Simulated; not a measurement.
# The antisite Zn_S in ZnS (F-43m) at charge +1

How does the lattice of ZnS (F-43m) respond to Zn_S at charge +1, and which states lie at the filling edge? The model is a cell of 54 host atoms with 1 S taken out and 1 Zn put in.

Program: an electronic-structure code. Level of theory: plane-wave PAW DFT, r2SCAN; relaxation and single points of a defect supercell at fixed charge in a uniform background. Results are calculated unless marked as measured.

### Step 1. The structure

The cell holds 54 atoms: 28 Zn and 26 S. Cell: a = 11.435 Å, b = 11.435 Å, c = 11.435 Å, α = 60.0°, β = 60.0°, γ = 60.0°. It derives from ZnS (space group F-43m). Nearest the centre at fractional (0.250, 0.583, 0.583): Zn10 at 0.00 Å, Zn35 at 2.33 Å, Zn17 at 2.33 Å, Zn29 at 2.33 Å, Zn33 at 2.33 Å, S16 at 3.81 Å, S12 at 3.81 Å, S52 at 3.81 Å. The cell carries charge +1.

Screening for the image-charge correction: ε∞ = 6.09, ε0 = 9.21, computed on the host (DFPT, PBEsol, on the r2SCAN cell), and a cell off the functional's own equilibrium shifts the ionic part.

The cell's shortest repeat is 11.4 Å.

The total moment is held at 1 μB.

### Step 2. Relaxation, r2SCAN

Random displacements of about 0.05 Å break the site symmetry at the start, so that the relaxation can reach a distorted minimum if there is one. Forces are taken at one point at (¼, ¼, ¼). The cell holds 1 electron fewer than the neutral one, with a uniform background that keeps it neutral on the whole. The electron count is odd, so at least one spin is unpaired; this run locks the moment at 1 μB.

Input file qp1_M1.relax/input.yaml:

```yaml
crystal:
  lattice:
    - [0.0, 8.08548368, 8.08548368]
    - [8.08548368, 0.0, 8.08548368]
    - [8.08548368, 8.08548368, 0.0]
  atoms:
    - { symbol: Zn, position: [0.0, 0.0, 0.0] }
    - { symbol: S, position: [0.25, 0.25, 0.25] }
    - { symbol: Zn, position: [0.0, 0.0, 0.33333333] }
    - { symbol: S, position: [0.25, 0.25, 0.58333333] }
    - { symbol: Zn, position: [0.0, 0.0, 0.66666667] }
    - { symbol: S, position: [0.25, 0.25, 0.91666667] }
    - { symbol: Zn, position: [0.0, 0.33333333, 0.0] }
    - { symbol: S, position: [0.25, 0.58333333, 0.25] }
    - { symbol: Zn, position: [0.0, 0.33333333, 0.33333333] }
    - { symbol: Zn, position: [0.25, 0.58333333, 0.58333333] }
    - { symbol: Zn, position: [0.0, 0.33333333, 0.66666667] }
    - { symbol: S, position: [0.25, 0.58333333, 0.91666667] }
    - { symbol: Zn, position: [0.0, 0.66666667, 0.0] }
    - { symbol: S, position: [0.25, 0.91666667, 0.25] }
    - { symbol: Zn, position: [0.0, 0.66666667, 0.33333333] }
    - { symbol: S, position: [0.25, 0.91666667, 0.58333333] }
    - { symbol: Zn, position: [0.0, 0.66666667, 0.66666667] }
    - { symbol: S, position: [0.25, 0.91666667, 0.91666667] }
    - { symbol: Zn, position: [0.33333333, 0.0, 0.0] }
    - { symbol: S, position: [0.58333333, 0.25, 0.25] }
    - { symbol: Zn, position: [0.33333333, 0.0, 0.33333333] }
    - { symbol: S, position: [0.58333333, 0.25, 0.58333333] }
    - { symbol: Zn, position: [0.33333333, 0.0, 0.66666667] }
    - { symbol: S, position: [0.58333333, 0.25, 0.91666667] }
    - { symbol: Zn, position: [0.33333333, 0.33333333, 0.0] }
    - { symbol: S, position: [0.58333333, 0.58333333, 0.25] }
    - { symbol: Zn, position: [0.33333333, 0.33333333, 0.33333333] }
    - { symbol: S, position: [0.58333333, 0.58333333, 0.58333333] }
    - { symbol: Zn, position: [0.33333333, 0.33333333, 0.66666667] }
    - { symbol: S, position: [0.58333333, 0.58333333, 0.91666667] }
    - { symbol: Zn, position: [0.33333333, 0.66666667, 0.0] }
    - { symbol: S, position: [0.58333333, 0.91666667, 0.25] }
    - { symbol: Zn, position: [0.33333333, 0.66666667, 0.33333333] }
    - { symbol: S, position: [0.58333333, 0.91666667, 0.58333333] }
    - { symbol: Zn, position: [0.33333333, 0.66666667, 0.66666667] }
    - { symbol: S, position: [0.58333333, 0.91666667, 0.91666667] }
    - { symbol: Zn, position: [0.66666667, 0.0, 0.0] }
    - { symbol: S, position: [0.91666667, 0.25, 0.25] }
    - { symbol: Zn, position: [0.66666667, 0.0, 0.33333333] }
    - { symbol: S, position: [0.91666667, 0.25, 0.58333333] }
    - { symbol: Zn, position: [0.66666667, 0.0, 0.66666667] }
    - { symbol: S, position: [0.91666667, 0.25, 0.91666667] }
    - { symbol: Zn, position: [0.66666667, 0.33333333, 0.0] }
    - { symbol: S, position: [0.91666667, 0.58333333, 0.25] }
    - { symbol: Zn, position: [0.66666667, 0.33333333, 0.33333333] }
    - { symbol: S, position: [0.91666667, 0.58333333, 0.58333333] }
    - { symbol: Zn, position: [0.66666667, 0.33333333, 0.66666667] }
    - { symbol: S, position: [0.91666667, 0.58333333, 0.91666667] }
    - { symbol: Zn, position: [0.66666667, 0.66666667, 0.0] }
    - { symbol: S, position: [0.91666667, 0.91666667, 0.25] }
    - { symbol: Zn, position: [0.66666667, 0.66666667, 0.33333333] }
    - { symbol: S, position: [0.91666667, 0.91666667, 0.58333333] }
    - { symbol: Zn, position: [0.66666667, 0.66666667, 0.66666667] }
    - { symbol: S, position: [0.91666667, 0.91666667, 0.91666667] }
  host:
    repeats: [3, 3, 3]
    atoms:
      - { symbol: Zn, position: [0.0, 0.0, 0.0] }
      - { symbol: S, position: [0.75, 0.75, 0.75] }
total_charge: 1
basis:
  ecutwfc: 500
  xc_grid: 2
hamiltonian:
  xc: r2scan
  pseudopotentials: { kind: paw, paw: { folder: soft_1 } }
kpoints:
  mp_grid: { grid: [1, 1, 1], shift: [0.25, 0.25, 0.25] }
magnetization:
  spin_polarized: true
  initial_magnetization: 1
  spin_locking: { lock_magnetization: hard }
scf:
  occupations: { method: fixed }
  max_iter: 80
output:
  forces: true
  charged_corrections:
    epsilon: 6.09
    static_epsilon: 9.21
    defect_position: [0.25, 0.583333, 0.583333]
relax:
  f_tol: 0.02
  max_steps: 80
  random_displacement: { amplitude: 0.05, seed: 5136 }
checkpoint:
  write: "../qp1_M1.relax.run"
  compress: false
  write_wavefunctions: true
  write_every: 100000
```

Launch:

```bash
> dft run input.yaml --threads 4 --pin off --max-ram 15073MiB --backend cpu --events-out ev --progress --plain --runs-dir out
```

Numbers of over 12 decimals in the logs are rounded to 6 here.

The log of the run:

```text
[... repeated set-up lines and file paths are left out, and long positions are rounded to six places ...]
Warning: This run holds its total moment fixed (magnetization.spin_locking.lock_magnetization: hard) and mixes its density by anderson or broyden (scf.mixing.algorithm, typed or taken by auto). [...]
Engine: dft, aarch64-unknown-linux-gnu
Pseudopotentials: kind: paw
Pseudopotential: Zn, paw, valence charge 12, recommended cutoff 500 eV (meta_gga), soft_1/Zn.paw
Pseudopotential: S, paw, valence charge 6, recommended cutoff 500 eV (meta_gga), soft_1/S.paw
Functional definition: r2SCAN
  parameter k0 = 0.174
  parameter k1 = 0.065
  parameter a1 = 4.9479
  exchange = r2scan_x(k0 = k0, k1 = k1, a1 = a1)
  correlation = r2scan_c
Crystal: 54 atoms, lattice volume = 1057.178 Å³
Basis set: ecut = 500 eV, 26813 PW (Γ), exchange–correlation on 180×180×180 points (8 copies of the dense FFT grid, shifted against one another)
Bands: 300, of which v1, the nominal top of the filled ones, is band 246 counted from 1 (245 counted from 0)
Symmetry: 1 space group operations
k-points: 1
Non-local potential: Zn, projectors of the file, l = 0: 2, l = 1: 2, l = 2: 3, l = 3: 1
Non-local potential: S, projectors of the file, l = 0: 2, l = 1: 2, l = 2: 1
PAW form: soft (Blöchl's): semilocal exchange-correlation on the pseudo side does not see the compensation charge
PAW frozen core: Zn, regenerated for the run's functional (the file was generated under x = pbe(κ = 0.804, μ = 0.219515), c = pbe(β = 0.066725))
PAW frozen core: S, regenerated for the run's functional (the file was generated under x = pbe(κ = 0.804, μ = 0.219515), c = pbe(β = 0.066725))
PAW one-centre angular grid: Zn, 590 points (default); XC on 160 Gauss nodes
PAW one-centre angular grid: S, 302 points (default); XC on 160 Gauss nodes
Initial density: superposition of atomic densities (chi_scale 0.1, normalization cell, long waves kept (reshape's long-wave potential 0.32 eV rms))
Starting moments: Σ|m| = 1 μB on 54 of 54 sites
Initial wavefunctions: pseudopotential atomic-orbital guess
Functional: x = r2scan, c = r2scan; τ floored in thin density (d = 2e-4 eV/Å³)
SCF iter   1: F=—  HF=-116724.881290 eV  |F-HF|=—  |Δ(HF+E_count)|=         —  Δρ=3.07e-2 (↑2.91e-2 ↓3.07e-2)  dr2=2.26e1  dr2_τ=9.17e-2  dr2_m=5.63e-2  M=1.000 μB ∫|m|=1.039 μB  β_m=1.20  ethr=3.10e-3  ⟨swp⟩=5.0  Hψ=2184  notcnv=0  defer=104
preconditioner: auto → Resta (q_TF=auto, 2.401 Å⁻¹)  ε∞=5.4  [insulator: Δε(μ)=0.313 eV  Ē_g=12.015 eV  n_scr=258 (ndim 8)  ℏωp=25.3 eV  f_vac=0.000  ε∞_Penn≈5.4]
spin=Collinear: Resta preconditioning applied to the charge; magnetization (m = ρ↑ − ρ↓) channel mixes plain (no charge-response kernel on spin).
SCF iter   2: F=—  HF=-116722.137596 eV  |F-HF|=—  |Δ(HF+E_count)|=    2.74e0  Δρ=1.65e-2 (↑1.65e-2 ↓1.64e-2)  dr2=8.25e0  dr2_τ=1.37e-2  dr2_m=3.78e-3  M=1.000 μB ∫|m|=1.138 μB  β_m=1.20  ethr=3.10e-3  ⟨swp⟩=2.5  Hψ=1103  notcnv=0  defer=104  κ⁻¹=1.0e0(r=1)
SCF iter   3: F=—  HF=-116721.622260 eV  |F-HF|=—  |Δ(HF+E_count)|=   5.15e-1  Δρ=6.03e-3 (↑5.84e-3 ↓6.03e-3)  dr2=1.46e0  dr2_τ=3.42e-3  dr2_m=6.22e-3  M=1.000 μB ∫|m|=1.152 μB  β_m=1.20  ethr=1.68e-3  ⟨swp⟩=3.5  Hψ=1026  notcnv=0  defer=105  κ⁻¹=2.9e-2(r=2)
SCF iter   4: F=—  HF=-116721.593207 eV  |F-HF|=—  |Δ(HF+E_count)|=   2.91e-2  Δρ=2.42e-3 (↑2.42e-3 ↓2.38e-3)  dr2=1.78e-1  dr2_τ=8.04e-4  dr2_m=8.47e-3  M=1.000 μB ∫|m|=1.117 μB  β_m=1.20  ethr=2.98e-4  ⟨swp⟩=3.0  Hψ=1024  notcnv=0  defer=105  κ⁻¹=1.2e-2(r=3)
SCF iter   5: F=—  HF=-116721.674678 eV  |F-HF|=—  |Δ(HF+E_count)|=   8.15e-2  Δρ=1.69e-3 (↑1.69e-3 ↓1.68e-3)  dr2=7.66e-2  dr2_τ=2.75e-4  dr2_m=1.54e-4  M=1.000 μB ∫|m|=1.112 μB  β_m=1.20  ethr=3.62e-5  ⟨swp⟩=2.0  Hψ=1021  notcnv=0  defer=105  κ⁻¹=1.9e-3(r=4)
SCF iter   6: F=—  HF=-116721.674432 eV  |F-HF|=—  |Δ(HF+E_count)|=   2.46e-4  Δρ=6.25e-4 (↑6.15e-4 ↓6.25e-4)  dr2=1.13e-2  dr2_τ=4.23e-5  dr2_m=7.35e-5  M=1.000 μB ∫|m|=1.116 μB  β_m=1.20  ethr=1.56e-5  ⟨swp⟩=3.0  Hψ=590  notcnv=0  defer=105  κ⁻¹=5.9e-4(r=5)
SCF iter   7: F=—  HF=-116721.671508 eV  |F-HF|=—  |Δ(HF+E_count)|=   2.92e-3  Δρ=2.83e-4 (↑2.83e-4 ↓2.80e-4)  dr2=2.73e-3  dr2_τ=1.21e-5  dr2_m=2.34e-6  M=1.000 μB ∫|m|=1.115 μB  β_m=1.20  ethr=2.30e-6  ⟨swp⟩=2.0  Hψ=797  notcnv=0  defer=105  κ⁻¹=3.7e-5(r=6)
SCF iter   8: F=—  HF=-116721.675029 eV  |F-HF|=—  |Δ(HF+E_count)|=   3.52e-3  Δρ=1.39e-4 (↑1.37e-4 ↓1.39e-4)  dr2=5.99e-4  dr2_τ=4.10e-6  dr2_m=3.56e-6  M=1.000 μB ∫|m|=1.116 μB  β_m=1.20  ethr=5.55e-7  ⟨swp⟩=2.0  Hψ=992  notcnv=0  defer=105  κ⁻¹=2.2e-5(r=7)
SCF iter   9: F=—  HF=-116721.675870 eV  |F-HF|=—  |Δ(HF+E_count)|=   8.41e-4  Δρ=1.32e-4 (↑1.29e-4 ↓1.32e-4)  dr2=4.15e-4  dr2_τ=9.21e-7  dr2_m=5.55e-7  M=1.000 μB ∫|m|=1.116 μB  β_m=1.20  ethr=1.22e-7  ⟨swp⟩=2.0  Hψ=963  notcnv=0  defer=105  κ⁻¹=2.4e-6(r=8)
SCF iter  10: F=—  HF=-116721.675742 eV  |F-HF|=—  |Δ(HF+E_count)|=   1.28e-4  Δρ=6.51e-5 (↑6.51e-5 ↓5.90e-5)  dr2=1.05e-4  dr2_τ=2.92e-7  dr2_m=5.40e-7  M=1.000 μB ∫|m|=1.115 μB  β_m=1.20  ethr=8.46e-8  ⟨swp⟩=2.0  Hψ=715  notcnv=0  defer=105  κ⁻¹=2.2e-6(r=8)
SCF iter  11: F=—  HF=-116721.675639 eV  |F-HF|=—  |Δ(HF+E_count)|=   1.02e-4  Δρ=2.03e-5 (↑2.03e-5 ↓1.94e-5)  dr2=8.90e-6  dr2_τ=3.04e-8  dr2_m=6.19e-8  M=1.000 μB ∫|m|=1.115 μB  β_m=1.20  ethr=2.14e-8  ⟨swp⟩=2.0  Hψ=919  notcnv=0  defer=105  κ⁻¹=2.2e-6(r=8)
SCF iter  12: F=-116721.675660 eV  HF=-116721.675655 eV  |F-HF|=5.40e-6  |Δ(HF+E_count)|=   1.58e-5  Δρ=1.15e-5 (↑1.03e-5 ↓1.15e-5)  dr2=2.28e-6  dr2_τ=1.06e-8  dr2_m=2.95e-8  M=1.000 μB ∫|m|=1.115 μB  ethr=1.81e-9  ⟨swp⟩=4.0  Hψ=2029  notcnv=0
SCF 1 converged in 12 iterations: F = -116721.675660 eV  dr2 = 2.28e-6
  greatest PAW one-centre occupation: 0.984 electrons in one spin orbital (limit 2), on the Zn atom at site 28 (counted from 0), in its partial waves of l = 2
relax step   1: F+E_penalty+E_count = -116721.67566047 eV  Δ(F+E_penalty+E_count) = +0.000e0 eV  max|allowed force component| = 1.505e0 eV/Å  Δτ_max = 0.0000 Å  (12 SCF iters, dr2 threshold 1.00e-5 eV, accepted)
[... the SCF cycles and remarks between the steps are left out from here to the last step ...]
relax step   2: F+E_penalty+E_count = -116722.64298884 eV  Δ(F+E_penalty+E_count) = -9.673e-1 eV  max|allowed force component| = 8.628e-1 eV/Å  Δτ_max = 0.1149 Å  (7 SCF iters, dr2 threshold 1.00e-4 eV, accepted)
relax step   3: F+E_penalty+E_count = -116723.07818818 eV  Δ(F+E_penalty+E_count) = -4.352e-1 eV  max|allowed force component| = 1.543e-1 eV/Å  Δτ_max = 0.1560 Å  (9 SCF iters, dr2 threshold 4.65e-5 eV, accepted)
[...]
SCF iter   6: F=—  HF=-116723.099486 eV  |F-HF|=—  |Δ(HF+E_count)|=   1.44e-6  Δρ=2.74e-5 (↑2.74e-5 ↓2.53e-5)  dr2=3.03e-5  dr2_τ=7.88e-8  dr2_m=4.58e-7  M=1.000 μB ∫|m|=1.103 μB  β_m=1.20  ethr=2.25e-8  ⟨swp⟩=2.5  Hψ=941  notcnv=0  defer=101  κ⁻¹=2.2e-4(r=5)
SCF iter   7: F=—  HF=-116723.100166 eV  |F-HF|=—  |Δ(HF+E_count)|=   6.79e-4  Δρ=1.07e-5 (↑1.07e-5 ↓9.81e-6)  dr2=4.46e-6  dr2_τ=2.21e-8  dr2_m=2.63e-7  M=1.000 μB ∫|m|=1.103 μB  β_m=1.20  ethr=6.16e-9  ⟨swp⟩=2.0  Hψ=932  notcnv=0  defer=101  κ⁻¹=8.1e-5(r=6)
SCF iter   8: F=—  HF=-116723.100170 eV  |F-HF|=—  |Δ(HF+E_count)|=   4.21e-6  Δρ=6.44e-6 (↑6.44e-6 ↓5.52e-6)  dr2=1.74e-6  dr2_τ=7.05e-9  dr2_m=5.18e-8  M=1.000 μB ∫|m|=1.103 μB  β_m=1.20  ethr=9.09e-10  ⟨swp⟩=2.5  Hψ=987  notcnv=0  defer=101  κ⁻¹=8.5e-6(r=7)
SCF iter   9: F=—  HF=-116723.100171 eV  |F-HF|=—  |Δ(HF+E_count)|=   1.17e-6  Δρ=3.39e-6 (↑3.39e-6 ↓3.34e-6)  dr2=4.29e-7  dr2_τ=1.49e-9  dr2_m=7.73e-9  M=1.000 μB ∫|m|=1.103 μB  β_m=1.20  ethr=3.55e-10  ⟨swp⟩=2.0  Hψ=961  notcnv=0  defer=101  κ⁻¹=3.1e-6(r=8)
SCF iter  10: F=—  HF=-116723.100171 eV  |F-HF|=—  |Δ(HF+E_count)|=   3.62e-7  Δρ=1.75e-6 (↑1.75e-6 ↓1.69e-6)  dr2=1.21e-7  dr2_τ=3.60e-10  dr2_m=4.46e-10  M=1.000 μB ∫|m|=1.103 μB  β_m=1.20  ethr=8.73e-11  ⟨swp⟩=2.5  Hψ=962  notcnv=0  defer=101  κ⁻¹=5.4e-6(r=8)
SCF iter  11: F=-116723.100171 eV  HF=-116723.100171 eV  |F-HF|=2.21e-9  |Δ(HF+E_count)|=   4.73e-8  Δρ=8.75e-7 (↑8.55e-7 ↓8.75e-7)  dr2=3.58e-8  dr2_τ=9.19e-11  dr2_m=4.03e-10  M=1.000 μB ∫|m|=1.103 μB  ethr=2.04e-11  ⟨swp⟩=4.0  Hψ=1733  notcnv=0
SCF 6 converged in 11 iterations: F = -116723.100171 eV  dr2 = 3.58e-8
relax step   6: F+E_penalty+E_count = -116723.10017134 eV  Δ(F+E_penalty+E_count) = -2.602e-3 eV  max|allowed force component| = 1.735e-2 eV/Å  Δτ_max = 0.0250 Å  (11 SCF iters, accepted)
NSCF: frozen V_eff on 1 k-points
the band table was solved once a step of the walk had ended and its energy, with any forces and stress, was formed, with the checks that follow a solve (2575 applications of the Hamiltonian). They found nothing against the state; [...]
iter 1 solved again at ethr=7.28e-12 eV; its pass at ethr=3.10e-3 eV (dr2=3.58e-8 eV) is discarded
SCF iter   1: F=—  HF=-116723.100171 eV  |F-HF|=—  |Δ(HF+E_count)|=         —  Δρ=8.74e-7 (↑8.55e-7 ↓8.74e-7)  dr2=3.57e-8  dr2_τ=9.18e-11  dr2_m=4.02e-10  M=1.000 μB ∫|m|=1.103 μB  β_m=1.20  ethr=7.28e-12  ⟨swp⟩=1.0  Hψ=1664  notcnv=0
SCF iter   2: F=-116723.100171 eV  HF=-116723.100171 eV  |F-HF|=4.12e-9  |Δ(HF+E_count)|=   1.34e-9  Δρ=6.54e-7 (↑6.41e-7 ↓6.54e-7)  dr2=2.27e-8  dr2_τ=4.51e-11  dr2_m=2.06e-11  M=1.000 μB ∫|m|=1.103 μB  ethr=7.27e-12  ⟨swp⟩=3.0  Hψ=1242  notcnv=0
SCF 7 converged in 2 iterations: F = -116723.100171 eV  dr2 = 2.27e-8
NSCF: frozen V_eff on 1 k-points
the band table was solved once a step of the walk had ended and its energy, with any forces and stress, was formed, with the checks that follow a solve (1819 applications of the Hamiltonian). They found nothing against the state; [...]
SCF converged after 2 iterations
Stability not checked: this state was not tested for a lower state beside it, because the mixer in use, unlike msr1, does not test its closes by its own steps (another_mixer; see scf.mixing.algorithm and scf.lower_state_search)
Magnetization: 1.0000 μB (246.0000 up, 245.0000 down)
Absolute magnetization: 1.1276 μB (∫|ρ↑−ρ↓|, with the PAW one-centre terms)
Spin contamination: 0.0052 ħ² per cell (⟨S²⟩ above its minimum at these occupations)
Per-site moments (μB) at R_I (Å): [(1.2540667600597422e-5, 0.957210), (0.000261139, 0.955742), (-3.861166755789272e-7, 0.953059), [... 51 left out ...]
Free energy (F): -116723.100171 eV
Harris-Foulkes:  -116723.100171 eV  (|F-HF|=4.12e-9)
Internal energy: -116723.100171 eV  (E = F + TS)
E sigma→0 (E₀):  -116723.100171 eV
Fermi energy:    7.237167 (↑ 7.237167, ↓ 5.514270) eV
--- Per-component energies (eV) ---
  E_band       = -35.522729
  E_kinetic    = 6838.322543
  E_local      = -63225.366009  (includes V_loc(G=0)·N_el)
  E_nonlocal   = 24019.792964
  E_hartree    = 24179.822032
  E_xc         = -4133.807455
  E_vxc        = -3743.621310  (∫ρ·V_xc dr)
  E_paw        = -69691.907808  (= ΣΔE_a)
  E_vpaw       = -12466.636627  (= ΣTr[D̂ρ^β])
  E_aug_tail   = 0.001970  (compensation charges beyond the density's cutoff)
  E_vtau       = 182.340685  (kinetic-family band-sum trace: ∫τ·v_τ [+ j·A + Jᵃ·Aᵃ] dr)
  E_ewald      = -34701.991201
  E_core_change = -7.967207  (= ΣΔE_core)
  E_smearing   = -0.000000  (= −TS)
  E_closure    = 0.000000  (closes the sum)
  E_deformation_potential = 11.918863  (in the stress; not in F)
  Σ components = -116723.100171   (vs F -116723.100171, Δ=0.00e0)
--- Forces (eV/Å), atoms counted from 1 ---
  atom   1  Zn    -0.00407438     0.00279845     0.00762244
  atom   2  S      0.00761485    -0.00000268    -0.00025150
  [... 7 atoms left out ...]
  atom  10  Zn    -0.00474606     0.00686791    -0.00233327
  [... 1 atom left out ...]
  atom  12  S      0.00572897     0.00767074    -0.00205229
  [... 3 atoms left out ...]
  atom  16  S     -0.00149583    -0.00129382     0.00418543
  atom  17  Zn     0.00375084    -0.00011895    -0.01452615
  [... 10 atoms left out ...]
  atom  28  S      0.00055813     0.00215101     0.00616503
  atom  29  Zn     0.00830143    -0.00767281     0.00068272
  [... 3 atoms left out ...]
  atom  33  Zn    -0.00090600     0.00495964     0.00694974
  [... 1 atom left out ...]
  atom  35  Zn    -0.00382153    -0.01733100     0.00123807
  [... 12 atoms left out ...]
  atom  48  S     -0.01026797    -0.00740624    -0.00075791
  [... 3 atoms left out ...]
  atom  52  S     -0.00644827    -0.00403277     0.00535425
  [... 2 atoms left out ...]
  max |Σ_I F_I| component: 8.18e-4 eV/Å
--- Charged-cell corrections in eV (Makov–Payne, q = +1.000 e, ε = 9.210) ---
  F (periodic)     = -116723.100171  (uncorrected; the corrections below are reported, never added to it)
  E_corr1          = +0.221642  (monopole, q²α_M/2εL)
  F Makov-Payne    = -116722.878529  (F + E_corr1; no measured alignment; for a localised charge, not one spread in a band: unchecked)
  no potential alignment in this run, which stands beside a crystal: run the host's input off dft write-host-input, and read the two finished runs by dft place-levels (neither reads a slab, a wire or a sheet, whose cell leaves a vacuum)
--- Band table (eV) ---
  k-point 0 ↑: bands = ["-8.0604", "-7.6863", "-7.5378", "-7.5310", [... 292 left out ...] "12.8433", "12.8692", "12.9416", "12.9489"]
  k-point 0 ↓: bands = ["-8.0511", "-7.6751", "-7.5288", "-7.5197", [... 292 left out ...] "12.8550", "12.8818", "12.9560", "12.9610"]
--- Relaxed structure (6 steps of the walk, 5 accepted, 0 SCFs on fresh bases) ---
  F+E_penalty+E_count = -116723.10017134 eV   max|allowed force component| = 1.735e-2 eV/Å
  atoms:
    - { symbol: Zn, position: [0.000324, -9.895356150210246e-5, -0.000221] }
    - { symbol: S, position: [0.249124, 0.248181, 0.249624] }
    [... 7 atoms left out ...]
    - { symbol: Zn, position: [0.253027, 0.591233, 0.586845] }
    [... 1 atom left out ...]
    - { symbol: S, position: [0.250520, 0.583701, 0.922317] }
    [... 3 atoms left out ...]
    - { symbol: S, position: [0.251635, 0.919065, 0.584735] }
    - { symbol: Zn, position: [-0.022797, 0.670877, 0.666893] }
    [... 10 atoms left out ...]
    - { symbol: S, position: [0.590039, 0.583487, 0.583469] }
    - { symbol: Zn, position: [0.340809, 0.303155, 0.674112] }
    [... 3 atoms left out ...]
    - { symbol: Zn, position: [0.334794, 0.672104, 0.308260] }
    [... 1 atom left out ...]
    - { symbol: Zn, position: [0.343422, 0.670227, 0.675417] }
    [... 12 atoms left out ...]
    - { symbol: S, position: [0.919839, 0.584358, 0.912853] }
    [... 3 atoms left out ...]
    - { symbol: S, position: [0.919497, 0.915760, 0.582687] }
    [... 2 atoms left out ...]
```

It took 7.1 min on 4 threads of Arm Neoverse V2, shared host; peak memory 4.9 GiB.

The steps of the relaxation:

```csv
step,energy less that of the first step (eV),largest force component (eV/Å)
1,0.0000,1.5048
2,-0.9673,0.8628
3,-1.4025,0.1543
4,-1.4219,0.0412
5,-1.4194,0.0703
6,-1.4245,0.0174
```

Relaxation step 5 was tried and not accepted.

The atoms that moved most (Å, from the sites as typed, ahead of the random displacement, the mean shift of all atoms taken out):

```csv
atom,dx,dy,dz,length
Zn29,-0.184,0.122,-0.185,0.288
Zn33,-0.159,-0.190,0.054,0.253
Zn17,0.036,-0.181,-0.152,0.240
Zn35,0.100,0.153,0.109,0.213
Zn10,0.092,0.054,0.086,0.138
S46,-0.057,-0.049,-0.043,0.087
S8,-0.039,-0.045,-0.056,0.082
S28,0.003,0.056,0.054,0.078
```

The largest force component ends at 0.0174 eV/Å, within the tolerance of 0.02 eV/Å. The energy fell by 1.42 eV, counted from the randomly displaced start.

Neighbours of Zn10 at the end:

| atom | distance (Å) |
| --- | --- |
| Zn35 | 2.409 |
| Zn17 | 2.586 |
| Zn33 | 2.611 |
| Zn29 | 2.695 |
| S16 | 3.729 |
| S52 | 3.764 |
| S48 | 3.771 |
| S14 | 3.771 |
| S12 | 3.780 |
| S26 | 3.780 |
| S28 | 3.791 |
| S6 | 3.818 |
| S22 | 3.821 |

(Part 1 of 2 ends here.)

[Logs are printed without paths, hosts, clocks, repeated set-up lines and the standing remarks that a program may print on its own settings, such as how far it seeks lower states.]

[Hosts, paths, dates, database ids (printed as entryN), source tags and the programs' standing remarks are cut or masked in the printed files.]

[A defect's name tells the site on which it was built; relaxed atoms can leave that site.]

[For some hosts the program warned that the k-mesh of the response run may be too coarse for force constants and the static dielectric constant; such warnings are not shown here.]
